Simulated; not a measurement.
## The substitutional impurity Rb_Zn in ZnS (F-43m) at charge +1

One charge state (+1) of a substitutional impurity in ZnS (F-43m), run in a cell of 54 host atoms with 1 Zn taken out and 1 Rb put in.

Program: an electronic-structure code. Level of theory: plane-wave PAW DFT, r2SCAN; relaxation and single points of a defect supercell at fixed charge in a uniform background. Results are calculated unless marked as measured.

## (1) The starting structure

The cell holds 54 atoms: 26 Zn, 27 S and 1 Rb. Its edges and angles: a = 11.435 Å, b = 11.435 Å, c = 11.435 Å, α = 60.0°, β = 60.0°, γ = 60.0°. It derives from ZnS (space group F-43m). Nearest the centre at fractional (0.667, 0.333, 0.667): Rb47 at 0.00 Å, S22 at 2.33 Å, S40 at 2.33 Å, S24 at 2.33 Å, S28 at 2.33 Å, Zn43 at 3.81 Å, Zn35 at 3.81 Å, Zn11 at 3.81 Å. The cell carries charge +1.

Screening for the image-charge correction: ε∞ = 6.09, ε0 = 9.21, computed on the host (DFPT, PBEsol, on the r2SCAN cell), and a cell off the functional's own equilibrium shifts the ionic part.

The cell's shortest repeat is 11.4 Å.

Spin is on, and the cell's moment is fixed at 2 μB.

## (2) Geometry, r2SCAN

Each atom starts 0.05 Å or so off its site in a random direction: a symmetric start keeps its symmetry, and would miss off-centre moves and Jahn–Teller distortions. Forces are taken at one point at (¼, ¼, ¼). The cell holds 1 electron fewer than the neutral one, with a uniform background that keeps it neutral on the whole. The moment is locked at 2 μB to get this spin state; other moments, where tried, are runs of their own.

qp1_M2.relax/input.yaml reads:

```yaml
crystal:
  lattice:
    - [0.0, 8.08548368, 8.08548368]
    - [8.08548368, 0.0, 8.08548368]
    - [8.08548368, 8.08548368, 0.0]
  atoms:
    - { symbol: Zn, position: [0.0, 0.0, 0.0] }
    - { symbol: S, position: [0.25, 0.25, 0.25] }
    - { symbol: Zn, position: [0.0, 0.0, 0.33333333] }
    - { symbol: S, position: [0.25, 0.25, 0.58333333] }
    - { symbol: Zn, position: [0.0, 0.0, 0.66666667] }
    - { symbol: S, position: [0.25, 0.25, 0.91666667] }
    - { symbol: Zn, position: [0.0, 0.33333333, 0.0] }
    - { symbol: S, position: [0.25, 0.58333333, 0.25] }
    - { symbol: Zn, position: [0.0, 0.33333333, 0.33333333] }
    - { symbol: S, position: [0.25, 0.58333333, 0.58333333] }
    - { symbol: Zn, position: [0.0, 0.33333333, 0.66666667] }
    - { symbol: S, position: [0.25, 0.58333333, 0.91666667] }
    - { symbol: Zn, position: [0.0, 0.66666667, 0.0] }
    - { symbol: S, position: [0.25, 0.91666667, 0.25] }
    - { symbol: Zn, position: [0.0, 0.66666667, 0.33333333] }
    - { symbol: S, position: [0.25, 0.91666667, 0.58333333] }
    - { symbol: Zn, position: [0.0, 0.66666667, 0.66666667] }
    - { symbol: S, position: [0.25, 0.91666667, 0.91666667] }
    - { symbol: Zn, position: [0.33333333, 0.0, 0.0] }
    - { symbol: S, position: [0.58333333, 0.25, 0.25] }
    - { symbol: Zn, position: [0.33333333, 0.0, 0.33333333] }
    - { symbol: S, position: [0.58333333, 0.25, 0.58333333] }
    - { symbol: Zn, position: [0.33333333, 0.0, 0.66666667] }
    - { symbol: S, position: [0.58333333, 0.25, 0.91666667] }
    - { symbol: Zn, position: [0.33333333, 0.33333333, 0.0] }
    - { symbol: S, position: [0.58333333, 0.58333333, 0.25] }
    - { symbol: Zn, position: [0.33333333, 0.33333333, 0.33333333] }
    - { symbol: S, position: [0.58333333, 0.58333333, 0.58333333] }
    - { symbol: Zn, position: [0.33333333, 0.33333333, 0.66666667] }
    - { symbol: S, position: [0.58333333, 0.58333333, 0.91666667] }
    - { symbol: Zn, position: [0.33333333, 0.66666667, 0.0] }
    - { symbol: S, position: [0.58333333, 0.91666667, 0.25] }
    - { symbol: Zn, position: [0.33333333, 0.66666667, 0.33333333] }
    - { symbol: S, position: [0.58333333, 0.91666667, 0.58333333] }
    - { symbol: Zn, position: [0.33333333, 0.66666667, 0.66666667] }
    - { symbol: S, position: [0.58333333, 0.91666667, 0.91666667] }
    - { symbol: Zn, position: [0.66666667, 0.0, 0.0] }
    - { symbol: S, position: [0.91666667, 0.25, 0.25] }
    - { symbol: Zn, position: [0.66666667, 0.0, 0.33333333] }
    - { symbol: S, position: [0.91666667, 0.25, 0.58333333] }
    - { symbol: Zn, position: [0.66666667, 0.0, 0.66666667] }
    - { symbol: S, position: [0.91666667, 0.25, 0.91666667] }
    - { symbol: Zn, position: [0.66666667, 0.33333333, 0.0] }
    - { symbol: S, position: [0.91666667, 0.58333333, 0.25] }
    - { symbol: Zn, position: [0.66666667, 0.33333333, 0.33333333] }
    - { symbol: S, position: [0.91666667, 0.58333333, 0.58333333] }
    - { symbol: Rb, position: [0.66666667, 0.33333333, 0.66666667] }
    - { symbol: S, position: [0.91666667, 0.58333333, 0.91666667] }
    - { symbol: Zn, position: [0.66666667, 0.66666667, 0.0] }
    - { symbol: S, position: [0.91666667, 0.91666667, 0.25] }
    - { symbol: Zn, position: [0.66666667, 0.66666667, 0.33333333] }
    - { symbol: S, position: [0.91666667, 0.91666667, 0.58333333] }
    - { symbol: Zn, position: [0.66666667, 0.66666667, 0.66666667] }
    - { symbol: S, position: [0.91666667, 0.91666667, 0.91666667] }
  host:
    repeats: [3, 3, 3]
    atoms:
      - { symbol: Zn, position: [0.0, 0.0, 0.0] }
      - { symbol: S, position: [0.75, 0.75, 0.75] }
total_charge: 1
basis:
  ecutwfc: 500
  xc_grid: 2
hamiltonian:
  xc: r2scan
  pseudopotentials: { kind: paw, paw: { folder: soft_1 } }
kpoints:
  mp_grid: { grid: [1, 1, 1], shift: [0.25, 0.25, 0.25] }
magnetization:
  spin_polarized: true
  initial_magnetization: 2
  spin_locking: { lock_magnetization: hard }
scf:
  occupations: { method: fixed }
  max_iter: 100
output:
  forces: true
  charged_corrections:
    epsilon: 6.09
    static_epsilon: 9.21
    defect_position: [0.666667, 0.333333, 0.666667]
relax:
  f_tol: 0.02
  max_steps: 80
  random_displacement: { amplitude: 0.05, seed: 7594 }
checkpoint:
  write: "../qp1_M2.relax.run"
  compress: false
  write_wavefunctions: true
  write_every: 100000
```

Launch:

```console
$ dft run input.yaml --threads 4 --pin off --max-ram 15073MiB --backend cpu --events-out ev --progress --plain --runs-dir out
```

Numbers of over 12 decimals in the logs are rounded to 6 here.

Output:

```text
[... repeated set-up lines and file paths are left out, and long positions are rounded to six places ...]
Warning: This run holds its total moment fixed (magnetization.spin_locking.lock_magnetization: hard) and mixes its density by anderson or broyden (scf.mixing.algorithm, typed or taken by auto). [...]
Engine: dft, aarch64-unknown-linux-gnu
Pseudopotentials: kind: paw
Pseudopotential: Zn, paw, valence charge 12, recommended cutoff 500 eV (meta_gga), soft_1/Zn.paw
Pseudopotential: S, paw, valence charge 6, recommended cutoff 500 eV (meta_gga), soft_1/S.paw
Pseudopotential: Rb, paw, valence charge 9, recommended cutoff 500 eV (meta_gga), soft_1/Rb.paw
Functional definition: r2SCAN
  parameter k0 = 0.174
  parameter k1 = 0.065
  parameter a1 = 4.9479
  exchange = r2scan_x(k0 = k0, k1 = k1, a1 = a1)
  correlation = r2scan_c
Crystal: 54 atoms, lattice volume = 1057.178 Å³
Basis set: ecut = 500 eV, 26813 PW (Γ), exchange–correlation on 180×180×180 points (8 copies of the dense FFT grid, shifted against one another)
Bands: 296, of which v1, the nominal top of the filled ones, is band 241 counted from 1 (240 counted from 0)
Symmetry: 1 space group operations
k-points: 1
Non-local potential: Zn, projectors of the file, l = 0: 2, l = 1: 2, l = 2: 3, l = 3: 1
Non-local potential: S, projectors of the file, l = 0: 2, l = 1: 2, l = 2: 1
Non-local potential: Rb, projectors of the file, l = 0: 3, l = 1: 2, l = 2: 2
PAW form: soft (Blöchl's): semilocal exchange-correlation on the pseudo side does not see the compensation charge
PAW frozen core: Zn, regenerated for the run's functional (the file was generated under x = pbe(κ = 0.804, μ = 0.219515), c = pbe(β = 0.066725))
PAW frozen core: S, regenerated for the run's functional (the file was generated under x = pbe(κ = 0.804, μ = 0.219515), c = pbe(β = 0.066725))
PAW frozen core: Rb, regenerated for the run's functional (the file was generated under x = pbe(κ = 0.804, μ = 0.219515), c = pbe(β = 0.066725))
PAW one-centre angular grid: Zn, 590 points (default); XC on 160 Gauss nodes
PAW one-centre angular grid: S, 302 points (default); XC on 160 Gauss nodes
PAW one-centre angular grid: Rb, 302 points (default); XC on 160 Gauss nodes
Initial density: superposition of atomic densities (chi_scale 0.1, normalization cell, long waves kept (reshape's long-wave potential 0.08 eV rms))
Starting moments: Σ|m| = 2 μB on 54 of 54 sites
Initial wavefunctions: pseudopotential atomic-orbital guess
Functional: x = r2scan, c = r2scan; τ floored in thin density (d = 2e-4 eV/Å³)
SCF iter   1: F=—  HF=-114256.138827 eV  |F-HF|=—  |Δ(HF+E_count)|=         —  Δρ=3.15e-2 (↑2.88e-2 ↓3.15e-2)  dr2=3.33e1  dr2_τ=1.59e-1  dr2_m=5.98e-2  M=2.000 μB ∫|m|=2.038 μB  β_m=1.20  ethr=3.10e-3  ⟨swp⟩=5.0  Hψ=2168  notcnv=0  defer=104
preconditioner: auto → Resta (q_TF=auto, 2.394 Å⁻¹)  ε∞=5.4  [insulator: Δε(μ)=0.382 eV  Ē_g=11.916 eV  n_scr=258 (ndim 8)  ℏωp=25.0 eV  f_vac=0.000  ε∞_Penn≈5.4]
spin=Collinear: Resta preconditioning applied to the charge; magnetization (m = ρ↑ − ρ↓) channel mixes plain (no charge-response kernel on spin).
SCF iter   2: F=—  HF=-114251.636876 eV  |F-HF|=—  |Δ(HF+E_count)|=    4.50e0  Δρ=1.73e-2 (↑1.73e-2 ↓1.65e-2)  dr2=1.39e1  dr2_τ=1.48e-2  dr2_m=3.83e-3  M=2.000 μB ∫|m|=2.219 μB  β_m=1.20  ethr=3.10e-3  ⟨swp⟩=2.0  Hψ=999  notcnv=0  defer=105  κ⁻¹=1.0e0(r=1)
SCF iter   3: F=—  HF=-114250.269037 eV  |F-HF|=—  |Δ(HF+E_count)|=    1.37e0  Δρ=9.91e-3 (↑5.60e-3 ↓9.91e-3)  dr2=2.69e0  dr2_τ=3.00e-2  dr2_m=1.93e-1  M=2.000 μB ∫|m|=2.459 μB  β_m=1.20  ethr=2.89e-3  ⟨swp⟩=3.0  Hψ=1266  notcnv=0  defer=105  κ⁻¹=8.0e-2(r=2)
SCF iter   4: F=—  HF=-114250.358498 eV  |F-HF|=—  |Δ(HF+E_count)|=   8.95e-2  Δρ=7.13e-3 (↑4.97e-3 ↓7.13e-3)  dr2=2.03e0  dr2_τ=7.69e-3  dr2_m=3.44e-2  M=2.000 μB ∫|m|=2.317 μB  β_m=1.20  ethr=5.58e-4  ⟨swp⟩=2.0  Hψ=1056  notcnv=0  defer=106  κ⁻¹=6.0e-3(r=3)
SCF iter   5: F=—  HF=-114250.213571 eV  |F-HF|=—  |Δ(HF+E_count)|=   1.45e-1  Δρ=3.07e-3 (↑3.02e-3 ↓3.07e-3)  dr2=3.83e-1  dr2_τ=1.56e-3  dr2_m=9.62e-3  M=2.000 μB ∫|m|=2.196 μB  β_m=1.20  ethr=4.21e-4  ⟨swp⟩=2.5  Hψ=1054  notcnv=0  defer=106  κ⁻¹=3.8e-3(r=4)
SCF iter   6: F=—  HF=-114250.309785 eV  |F-HF|=—  |Δ(HF+E_count)|=   9.62e-2  Δρ=5.23e-3 (↑1.39e-3 ↓5.23e-3)  dr2=8.94e-1  dr2_τ=7.11e-3  dr2_m=6.25e-2  M=2.000 μB ∫|m|=2.240 μB  β_m=1.20  ethr=7.95e-5  ⟨swp⟩=3.5  Hψ=981  notcnv=0  defer=106  κ⁻¹=3.3e-3(r=5)
SCF iter   7: F=—  HF=-114250.310678 eV  |F-HF|=—  |Δ(HF+E_count)|=   8.93e-4  Δρ=4.71e-3 (↑1.35e-3 ↓4.71e-3)  dr2=7.53e-1  dr2_τ=5.36e-3  dr2_m=4.65e-2  M=2.000 μB ∫|m|=2.231 μB  β_m=1.20  ethr=7.95e-5  ⟨swp⟩=2.0  Hψ=575  notcnv=0  defer=106  κ⁻¹=1.5e-4(r=6)
SCF iter   8: F=—  HF=-114250.309541 eV  |F-HF|=—  |Δ(HF+E_count)|=   1.14e-3  Δρ=4.35e-3 (↑1.22e-3 ↓4.35e-3)  dr2=6.58e-1  dr2_τ=4.79e-3  dr2_m=4.27e-2  M=2.000 μB ∫|m|=2.234 μB  β_m=1.20  ethr=7.95e-5  ⟨swp⟩=2.5  Hψ=951  notcnv=0  defer=106  κ⁻¹=1.5e-4(r=7)
SCF iter   9: F=—  HF=-114250.288507 eV  |F-HF|=—  |Δ(HF+E_count)|=   2.10e-2  Δρ=2.11e-3 (↑8.39e-4 ↓2.11e-3)  dr2=1.24e-1  dr2_τ=1.23e-3  dr2_m=1.01e-2  M=2.000 μB ∫|m|=2.215 μB  β_m=1.20  ethr=7.95e-5  ⟨swp⟩=3.0  Hψ=1061  notcnv=0  defer=106  κ⁻¹=1.4e-4(r=8)
SCF iter  10: F=—  HF=-114250.300310 eV  |F-HF|=—  |Δ(HF+E_count)|=   1.18e-2  Δρ=3.22e-3 (↑5.86e-4 ↓3.22e-3)  dr2=2.86e-1  dr2_τ=2.45e-3  dr2_m=2.48e-2  M=2.000 μB ∫|m|=2.214 μB  β_m=1.20  ethr=2.57e-5  ⟨swp⟩=3.0  Hψ=982  notcnv=0  defer=106  κ⁻¹=1.9e-4(r=8)
SCF iter  11: F=—  HF=-114250.294869 eV  |F-HF|=—  |Δ(HF+E_count)|=   5.44e-3  Δρ=2.36e-3 (↑4.56e-4 ↓2.36e-3)  dr2=1.55e-1  dr2_τ=1.40e-3  dr2_m=1.35e-2  M=2.000 μB ∫|m|=2.205 μB  β_m=1.20  ethr=2.57e-5  ⟨swp⟩=2.5  Hψ=953  notcnv=0  defer=106  κ⁻¹=4.0e-4(r=8)
SCF iter  12: F=—  HF=-114250.291982 eV  |F-HF|=—  |Δ(HF+E_count)|=   2.89e-3  Δρ=1.16e-3 (↑3.79e-4 ↓1.16e-3)  dr2=3.75e-2  dr2_τ=3.24e-4  dr2_m=3.11e-3  M=2.000 μB ∫|m|=2.203 μB  β_m=1.20  ethr=2.57e-5  ⟨swp⟩=3.0  Hψ=1058  notcnv=0  defer=106  κ⁻¹=2.7e-4(r=8)
SCF iter  13: F=—  HF=-114250.291693 eV  |F-HF|=—  |Δ(HF+E_count)|=   2.88e-4  Δρ=1.04e-3 (↑3.61e-4 ↓1.04e-3)  dr2=2.89e-2  dr2_τ=2.31e-4  dr2_m=2.39e-3  M=2.000 μB ∫|m|=2.203 μB  β_m=1.20  ethr=7.79e-6  ⟨swp⟩=2.0  Hψ=948  notcnv=0  defer=106  κ⁻¹=1.6e-4(r=8)
SCF iter  14: F=—  HF=-114250.291071 eV  |F-HF|=—  |Δ(HF+E_count)|=   6.22e-4  Δρ=4.10e-4 (↑1.13e-4 ↓4.10e-4)  dr2=4.89e-3  dr2_τ=4.04e-5  dr2_m=3.81e-4  M=2.000 μB ∫|m|=2.204 μB  β_m=1.20  ethr=6.00e-6  ⟨swp⟩=2.5  Hψ=983  notcnv=0  defer=106  κ⁻¹=1.1e-4(r=8)
[...]
SCF iter   4: F=—  HF=-114256.073889 eV  |F-HF|=—  |Δ(HF+E_count)|=   3.66e-5  Δρ=2.14e-5 (↑1.81e-5 ↓2.14e-5)  dr2=2.54e-5  dr2_τ=5.77e-8  dr2_m=2.14e-7  M=2.000 μB ∫|m|=2.257 μB  β_m=1.20  ethr=3.11e-8  ⟨swp⟩=2.0  Hψ=921  notcnv=0  defer=101  κ⁻¹=1.1e-3(r=3)
SCF iter   5: F=—  HF=-114256.074537 eV  |F-HF|=—  |Δ(HF+E_count)|=   6.48e-4  Δρ=1.52e-5 (↑1.52e-5 ↓1.49e-5)  dr2=1.23e-5  dr2_τ=2.68e-8  dr2_m=1.74e-8  M=2.000 μB ∫|m|=2.257 μB  β_m=1.20  ethr=5.28e-9  ⟨swp⟩=2.0  Hψ=938  notcnv=0  defer=101  κ⁻¹=1.1e-3(r=4)
SCF iter   6: F=—  HF=-114256.074539 eV  |F-HF|=—  |Δ(HF+E_count)|=   1.75e-6  Δρ=1.05e-5 (↑4.35e-6 ↓1.05e-5)  dr2=4.19e-6  dr2_τ=3.50e-8  dr2_m=2.25e-7  M=2.000 μB ∫|m|=2.257 μB  β_m=1.20  ethr=2.55e-9  ⟨swp⟩=2.0  Hψ=948  notcnv=0  defer=101  κ⁻¹=2.7e-4(r=5)
SCF iter   7: F=—  HF=-114256.074539 eV  |F-HF|=—  |Δ(HF+E_count)|=  2.91e-10  Δρ=6.41e-6 (↑4.46e-6 ↓6.41e-6)  dr2=2.31e-6  dr2_τ=8.18e-9  dr2_m=3.98e-8  M=2.000 μB ∫|m|=2.257 μB  β_m=1.20  ethr=8.69e-10  ⟨swp⟩=2.0  Hψ=942  notcnv=0  defer=101  κ⁻¹=8.7e-5(r=6)
SCF iter   8: F=—  HF=-114256.074538 eV  |F-HF|=—  |Δ(HF+E_count)|=   1.75e-7  Δρ=2.05e-6 (↑1.60e-6 ↓2.05e-6)  dr2=1.69e-7  dr2_τ=1.73e-9  dr2_m=9.12e-9  M=2.000 μB ∫|m|=2.257 μB  β_m=1.20  ethr=4.78e-10  ⟨swp⟩=2.0  Hψ=969  notcnv=0  defer=101  κ⁻¹=2.4e-5(r=7)
SCF iter   9: F=-114256.074538 eV  HF=-114256.074538 eV  |F-HF|=1.53e-8  |Δ(HF+E_count)|=   2.49e-8  Δρ=1.19e-6 (↑1.19e-6 ↓1.18e-6)  dr2=6.21e-8  dr2_τ=2.33e-10  dr2_m=2.33e-10  M=2.000 μB ∫|m|=2.257 μB  ethr=2.07e-11  ⟨swp⟩=4.0  Hψ=2038  notcnv=0
SCF 11 converged in 9 iterations: F = -114256.074538 eV  dr2 = 6.21e-8
relax step  11: F+E_penalty+E_count = -114256.07453841 eV  Δ(F+E_penalty+E_count) = -2.541e-4 eV  max|allowed force component| = 1.293e-2 eV/Å  Δτ_max = 0.0075 Å  (9 SCF iters, accepted)
NSCF: frozen V_eff on 1 k-points
the band table was solved once a step of the walk had ended and its energy, with any forces and stress, was formed, with the checks that follow a solve (2654 applications of the Hamiltonian). They found nothing against the state; [...]
iter 1 solved again at ethr=1.29e-11 eV; its pass at ethr=3.10e-3 eV (dr2=6.22e-8 eV) is discarded
SCF iter   1: F=—  HF=-114256.074538 eV  |F-HF|=—  |Δ(HF+E_count)|=         —  Δρ=1.19e-6 (↑1.19e-6 ↓1.18e-6)  dr2=6.22e-8  dr2_τ=2.34e-10  dr2_m=2.33e-10  M=2.000 μB ∫|m|=2.257 μB  β_m=1.20  ethr=1.29e-11  ⟨swp⟩=1.0  Hψ=1648  notcnv=0
SCF iter   2: F=-114256.074538 eV  HF=-114256.074538 eV  |F-HF|=1.10e-8  |Δ(HF+E_count)|=   1.21e-8  Δρ=9.03e-7 (↑9.00e-7 ↓9.03e-7)  dr2=3.80e-8  dr2_τ=1.35e-10  dr2_m=2.91e-11  M=2.000 μB ∫|m|=2.257 μB  ethr=1.29e-11  ⟨swp⟩=3.0  Hψ=1510  notcnv=0
SCF 12 converged in 2 iterations: F = -114256.074538 eV  dr2 = 3.80e-8
NSCF: frozen V_eff on 1 k-points
the band table was solved once a step of the walk had ended and its energy, with any forces and stress, was formed, with the checks that follow a solve (1814 applications of the Hamiltonian). They found nothing against the state; [...]
SCF converged after 2 iterations
Stability not checked: this state was not tested for a lower state beside it, because the mixer in use, unlike msr1, does not test its closes by its own steps (another_mixer; see scf.mixing.algorithm and scf.lower_state_search)
Magnetization: 2.0000 μB (242.0000 up, 240.0000 down)
Absolute magnetization: 2.2639 μB (∫|ρ↑−ρ↓|, with the PAW one-centre terms)
Spin contamination: 0.0077 ħ² per cell (⟨S²⟩ above its minimum at these occupations)
Per-site moments (μB) at R_I (Å): [(0.000706735, 0.961863), (0.121157, 0.962843), (0.000403416, 0.961706), [... 51 left out ...]
Free energy (F): -114256.074538 eV
Harris-Foulkes:  -114256.074538 eV  (|F-HF|=1.10e-8)
Internal energy: -114256.074538 eV  (E = F + TS)
E sigma→0 (E₀):  -114256.074538 eV
Fermi energy:    5.680207 (↑ 5.680207, ↓ 5.563692) eV
--- Per-component energies (eV) ---
  E_band       = -54.177474
  E_kinetic    = 6843.146430
  E_local      = -59976.649126  (includes V_loc(G=0)·N_el)
  E_nonlocal   = 22594.273761
  E_hartree    = 22913.690866
  E_xc         = -4201.677785
  E_vxc        = -3878.653871  (∫ρ·V_xc dr)
  E_paw        = -69119.747664  (= ΣΔE_a)
  E_vpaw       = -11652.267305  (= ΣTr[D̂ρ^β])
  E_aug_tail   = 0.001858  (compensation charges beyond the density's cutoff)
  E_vtau       = 188.588731  (kinetic-family band-sum trace: ∫τ·v_τ [+ j·A + Jᵃ·Aᵃ] dr)
  E_ewald      = -33301.254211
  E_core_change = -7.858668  (= ΣΔE_core)
  E_smearing   = -0.000000  (= −TS)
  E_closure    = 0.000000  (closes the sum)
  E_deformation_potential = 12.150061  (in the stress; not in F)
  Σ components = -114256.074538   (vs F -114256.074538, Δ=0.00e0)
--- Forces (eV/Å), atoms counted from 1 ---
  atom   1  Zn     0.00087929    -0.00115231     0.00020807
  atom   2  S      0.00205135    -0.01054641     0.00029631
  [... 8 atoms left out ...]
  atom  11  Zn     0.00446570    -0.00064641    -0.00299564
  [... 10 atoms left out ...]
  atom  22  S      0.00097144     0.00242406     0.00206643
  [... 1 atom left out ...]
  atom  24  S     -0.00085737     0.00416096     0.00500157
  atom  25  Zn    -0.00098480     0.00043969     0.00038800
  [... 2 atoms left out ...]
  atom  28  S     -0.00379826     0.00841372    -0.00008609
  [... 6 atoms left out ...]
  atom  35  Zn     0.00015571    -0.00001577    -0.00107134
  [... 4 atoms left out ...]
  atom  40  S      0.00483136     0.00303272     0.00005150
  [... 2 atoms left out ...]
  atom  43  Zn    -0.00182461     0.00083111     0.00537189
  [... 3 atoms left out ...]
  atom  47  Rb     0.00390042     0.00372377     0.00359711
  [... 5 atoms left out ...]
  atom  53  Zn     0.00097893     0.00640070     0.00197503
  [... 1 atom left out ...]
  max |Σ_I F_I| component: 4.77e-4 eV/Å
--- Charged-cell corrections in eV (Makov–Payne, q = +1.000 e, ε = 9.210) ---
  F (periodic)     = -114256.074538  (uncorrected; the corrections below are reported, never added to it)
  E_corr1          = +0.221642  (monopole, q²α_M/2εL)
  F Makov-Payne    = -114255.852896  (F + E_corr1; no measured alignment; for a localised charge, not one spread in a band: unchecked)
  no potential alignment in this run, which stands beside a crystal: run the host's input off dft write-host-input, and read the two finished runs by dft place-levels (neither reads a slab, a wire or a sheet, whose cell leaves a vacuum)
--- Band table (eV) ---
  k-point 0 ↑: bands = ["-20.5576", "-8.0842", "-7.6730", "-7.6251", [... 288 left out ...] "12.9796", "12.9803", "13.1599", "13.1615"]
  k-point 0 ↓: bands = ["-20.5105", "-7.9787", "-7.5992", "-7.4170", [... 288 left out ...] "12.9971", "12.9978", "13.1794", "13.1795"]
--- Relaxed structure (11 steps of the walk, 11 accepted, 0 SCFs on fresh bases) ---
  F+E_penalty+E_count = -114256.07453841 eV   max|allowed force component| = 1.293e-2 eV/Å
  atoms:
    - { symbol: Zn, position: [-0.001177, -0.003421, -0.001370] }
    - { symbol: S, position: [0.252430, 0.247597, 0.251940] }
    [... 8 atoms left out ...]
    - { symbol: Zn, position: [0.019540, 0.328213, 0.662169] }
    [... 10 atoms left out ...]
    - { symbol: S, position: [0.589693, 0.255306, 0.589457] }
    [... 1 atom left out ...]
    - { symbol: S, position: [0.554996, 0.221661, 0.989384] }
    - { symbol: Zn, position: [0.320249, 0.332387, 0.002418] }
    [... 2 atoms left out ...]
    - { symbol: S, position: [0.555287, 0.654990, 0.555696] }
    [... 6 atoms left out ...]
    - { symbol: Zn, position: [0.320496, 0.668186, 0.666431] }
    [... 4 atoms left out ...]
    - { symbol: S, position: [0.990433, 0.221083, 0.554767] }
    [... 2 atoms left out ...]
    - { symbol: Zn, position: [0.662276, 0.328336, 0.019076] }
    [... 3 atoms left out ...]
    - { symbol: Rb, position: [0.698321, 0.362753, 0.697220] }
    [... 5 atoms left out ...]
    - { symbol: Zn, position: [0.662401, 0.684728, 0.662408] }
    [... 1 atom left out ...]
```

Run time: 15 min. Hardware: 4 threads of Arm Neoverse V1, shared host; peak memory 4.9 GiB.

(Continued in part 2 of 2.)

[Logs are printed without paths, hosts, clocks, repeated set-up lines and the standing remarks that a program may print on its own settings, such as how far it seeks lower states.]

[Hosts, paths, dates, database ids (printed as entryN), source tags and the programs' standing remarks are cut or masked in the printed files.]

[A defect's name tells the site on which it was built; relaxed atoms can leave that site.]

[For some hosts the program warned that the k-mesh of the response run may be too coarse for force constants and the static dielectric constant; such warnings are not shown here.]
